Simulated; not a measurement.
# Monolayer Al2O3: surface electronic structure, part 2 of 2

Wanted: the bands by layer, the work function or ionisation potential, and valence spectra of monolayer Al2O3.

DFT, PBEsol, plane-wave PAW, default files, scalar-relativistic (the session's first sound run).

So far, gap on the k-mesh (eV): step 3 (relaxation) 4.82; step 4 (layer-resolved bands, DOS and potential) 4.82.

**5. With LDA**

This step: DFT, LDA, plane-wave PAW, default files, scalar-relativistic.

The run is repeated with LDA on the same cell, to see how much the levels hang on the functional.

input.yaml

```yaml
crystal:
  lattice:
    - [2.8843249482, 0.0, 0.0]
    - [-1.4421624741, 2.4978986779, 0.0]
    - [0.0, 0.0, 19.1514369887]
  atoms:
    - { symbol: O, position: [0.3333333333, 0.6666666667, 0.6071184803] }
    - { symbol: Al, position: [0.0, 0.0, 0.5722032679] }
    - { symbol: O, position: [0.6666666667, 0.3333333333, 0.5] }
    - { symbol: Al, position: [0.0, 0.0, 0.4277967321] }
    - { symbol: O, position: [0.3333333333, 0.6666666667, 0.3928815197] }
kpoints:
  mp_grid: { grid: [12, 12, 1] }
scf:
  occupations: { method: fermi_dirac, width: 0.02 }
  n_extra_bands: 8
hamiltonian:
  xc: lda
  pseudopotentials: { kind: paw }
output:
  forces: true
  write_potential: true
  volumetric_format: []
  eigenstates:
    kpoints:
      - [0.33333333, 0.33333333, 0.0]
      - [0.31666667, 0.31666667, 0.0]
      - [0.3, 0.3, 0.0]
      - [0.28333333, 0.28333333, 0.0]
      - [0.26666667, 0.26666667, 0.0]
      - [0.25, 0.25, 0.0]
      # [... 40 more points ...]
      - [0.36666667, 0.26666667, 0.0]
      - [0.35, 0.3, 0.0]
    e_range: [-8.0, 6.0]
    unfold:
      supercell_matrix: [[1, 0, 0], [0, 1, 0], [0, 0, 1]]
      layers:
        axis: 3
        edges: [0.182754, 0.427527, 0.463438, 0.536562, 0.572473, 0.817246]
```

Command:

```
$ dft run input.yaml --threads 2 --pin off --max-ram 4096MiB --backend cpu --events-out ev --progress --plain --runs-dir out
```

The job ended after 11 s (2 threads of Arm Neoverse V1, shared host; peak memory 0.34 GiB; 22 s of CPU time).

This step gave:

```yaml
free_energy: -2698.5067 eV
fermi_energy: -1.255 eV
gap_on_the_k_mesh: 4.834 eV
ionisation_potential_upper_face: 8.710 eV
upper_vacuum_level_less_the_lowest_empty_level_kohn_sham_affinity: 3.877 eV
ionisation_potential_lower_face: 8.710 eV
```

A(k,E), total over k along the path and E. Zero: valence-band maximum.

Ten even steps from '0' (0.00 eV⁻¹) to '9' (4.52 eV⁻¹), each cell a mean:
```
000002101442123420001111220000
000000110013432000221111000000
000000011000000012000000000000
000000001200000110000000000000
000000000020002100000000000000
000000000002220000000000000000
000000000000000000000000000000
000000000000000000000000000000
000000000000000000000000000000
000000000000000000000000000000
000000000000000000000000000000
000000000000000000000000000000
000000000000000000000000000000
222333322333333333322111122222
123323344556665444556666533221
431012334569997543222223332234
012443454675556754433344334210
122235435431112354345554431221
212542233100000122421000134212
554112331000000012122100002565
433333210000000001201222222234
222344222222222222341000000122
```
Columns: k along the path (Å⁻¹) from 0 to 3.44; rows upwards: E (eV) from -5.25 to 8.15.

Peaks of A(k,E) at the labelled points: for each region the eleven nearest the zero at most, each over 6 % of that point's highest, and the highest may be left out; weight and spread sum the levels within three half widths or 0.3 eV, so near peaks share levels. Peaks of the spectral function, the first 40 of 59 rows:

```csv
point,weight on,E (eV),A (1/eV),weight near the peak,rms spread of levels (eV)
K,total,-5.15,2.259,1,0
K,total,-4.05,3.747,3,0.164
K,total,-2.85,2.275,1,0
K,total,-1.29,2.897,2,0.112
K,total,-1.11,2.903,2,0.112
K,total,-0.01,2.2,1,0
K,top,-5.15,0.648,0.287,0
K,top,-4.01,1.396,0.992,0.13
K,top,-3.87,1.369,0.992,0.13
K,top,-2.85,0.735,0.321,0
K,top,-1.09,1.027,0.611,0.106
K,top,-0.01,0.78,0.356,0
K,middle,-5.15,0.508,0.219,0
K,middle,-4.23,1.512,0.722,0.065
K,middle,-2.85,0.734,0.332,0
K,middle,-1.31,1.034,0.494,0.047
K,middle,-0.01,0.47,0.214,0
Γ,total,-4.99,2.149,1,0
Γ,total,-2.07,2.646,1,0
Γ,total,-1.53,5.556,4,0.137
Γ,total,-1.29,5.581,4,0.137
Γ,total,-0.61,4.91,3,0.164
Γ,total,-0.29,2.986,3,0.164
Γ,total,4.83,2.144,1,0
Γ,total,7.35,2.752,2,0.122
Γ,total,7.55,2.749,2,0.122
Γ,top,-4.99,0.323,0.148,0
Γ,top,-2.07,0.996,0.383,0
Γ,top,-1.51,1.979,1.61,0.135
Γ,top,-1.27,2.41,1.61,0.135
Γ,top,-0.61,0.868,0.616,0.174
Γ,top,-0.27,0.857,0.616,0.174
Γ,top,4.83,0.361,0.166,0
Γ,top,7.33,1.112,0.771,0.122
Γ,top,7.53,1.005,0.771,0.122
Γ,middle,-4.99,0.857,0.401,0
Γ,middle,-1.55,1.239,0.546,0.024
Γ,middle,-0.61,2.925,1.576,0.127
Γ,middle,4.83,1.048,0.492,0
Γ,middle,7.55,0.52,0.309,0.112
```

From the valence-band maximum. The planar mean, electrostatic potential by z:

```csv
z (Å),"planar mean, electrostatic potential (eV)"
0.0,8.71
0.5,8.71
1.0,8.71
1.5,8.71
2.0,8.71
2.5,8.71
3.0,8.71
3.5,8.71
4.0,8.71
4.5,8.71
5.0,8.71
5.5,8.69
6.0,8.57
6.5,7.88
7.0,2.63
7.5,-8.59
8.0,-7.60
8.5,-4.32
9.0,-2.09
9.5,-4.64
10.0,-2.63
10.5,-3.80
11.0,-5.75
11.5,-10.1
12.0,-0.900
12.5,7.29
13.0,8.47
13.5,8.67
14.0,8.70
14.5,8.71
15.0,8.71
15.5,8.71
16.0,8.71
16.5,8.71
17.0,8.71
17.5,8.71
18.0,8.71
18.5,8.71
19.0,8.71
```

Levels are drawn here with a half width of 0.15 eV, so heights of A(k,E) don't compare between steps with other widths.

The two runs compared:

```csv
quantity,this run,base run,difference
"ionisation potential, upper face (eV)",8.7103,8.4111,0.299
upper vacuum level less the lowest empty level (Kohn–Sham affinity) (eV),3.8768,3.5896,0.287
gap on the k-mesh (eV),4.8335,4.8214,0.0121
```

One result that differs is the upper vacuum level less the lowest empty level (Kohn–Sham affinity), 3.88 eV against 3.59 eV.

**6. Maps in the surface zone**

This step: DFT, PBEsol, plane-wave PAW, default files, scalar-relativistic.

Analysers record intensity over the zone at fixed energy, so the same weights are taken on a square grid of wave vectors.

input.yaml, the sections that differ from step 5:

```yaml
hamiltonian:
  xc: pbesol
  pseudopotentials: { kind: paw }
output:
  forces: true
  write_potential: true
  volumetric_format: []
  eigenstates:
    kpoints:
      - [0.2838749, -0.26212, 0.0]
      - [0.3733905, -0.3068778, 0.0]
      - [0.4629061, -0.3516356, 0.0]
      - [-0.4475782, -0.3963935, 0.0]
      - [-0.3580626, -0.4411513, 0.0]
      - [-0.2685469, -0.4859091, 0.0]
      # [... 73 more points ...]
      - [-0.0895156, 0.0447578, 0.0]
      - [0.0, 0.0, 0.0]
    e_range: [-3.0, 1.5]
    unfold:
      supercell_matrix: [[1, 0, 0], [0, 1, 0], [0, 0, 1]]
      layers:
        axis: 3
        edges: [0.182754, 0.427527, 0.463438, 0.536562, 0.572473, 0.817246]
# crystal, kpoints, scf: as in step 5
```

The job ended after 17 s (2 threads; peak memory 0.4 GiB; 33 s of CPU time).

Numbers from this step:

```
free energy                                                         : -2738.2489 eV
Fermi energy                                                        : -0.9822 eV
gap on the k-mesh                                                   : 4.821 eV
ionisation potential, upper face                                    : 8.411 eV
upper vacuum level less the lowest empty level (Kohn–Sham affinity) : 3.590 eV
ionisation potential, lower face                                    : 8.411 eV
```

Between step 5 and this run (PBEsol and spectral half width 0.08 eV) the value for the gap on the k-mesh moves from 4.83 eV to 4.82 eV.

**7. Results**

```json
{
  "ionisation potential": "8.41 eV",
  "electron affinity (Kohn–Sham)": "3.59 eV"
}
```

The valence top of monolayer Al2O3 lies 8.41 eV below the vacuum and the lowest empty level 3.59 eV. The gap on the path is indirect, from a point between K and Γ to Γ. At 1486.7 eV the valence spectrum has its highest listed peaks within 13 eV at 0.2 eV (O 2p), 0.7 eV (O 2p), 2.0 eV (O 2p), 2.8 eV (O 2p) and 5.1 eV (mixed, O 2s leading), and the deeper O 2s line at 16.5 eV is higher still. The shell named is the one with most of the intensity, cross sections included, not always the one with most states there. In the main run, from 1486.7 eV towards hard X-rays the O 2s share grows by 10 points, as its cross section falls more slowly with photon energy than those of the shells it gains on. With LDA, the ionisation potential moves from 8.41 to 8.71 eV. The structure comes from a computed Materials Project entry, not from a measurement. The in-plane lattice is the parent's, not this functional's own, and band edges are sensitive to such strain. The affinity uses the Kohn–Sham gap, which is too small, so the true affinity is lower and the true ionisation potential usually higher.

[Logs are printed without paths, hosts, clocks, repeated set-up lines and the standing remarks that a program may print on its own settings, such as how far it seeks lower states.]

[Hosts, paths, dates, database ids (printed as entryN), source tags and the programs' standing remarks are cut or masked in the printed files.]

[Maps of the electrostatic potential energy from the program leave out the sawtooth potential of an applied field or a dipole correction, so their vacuum need not be flat; work functions include it.]
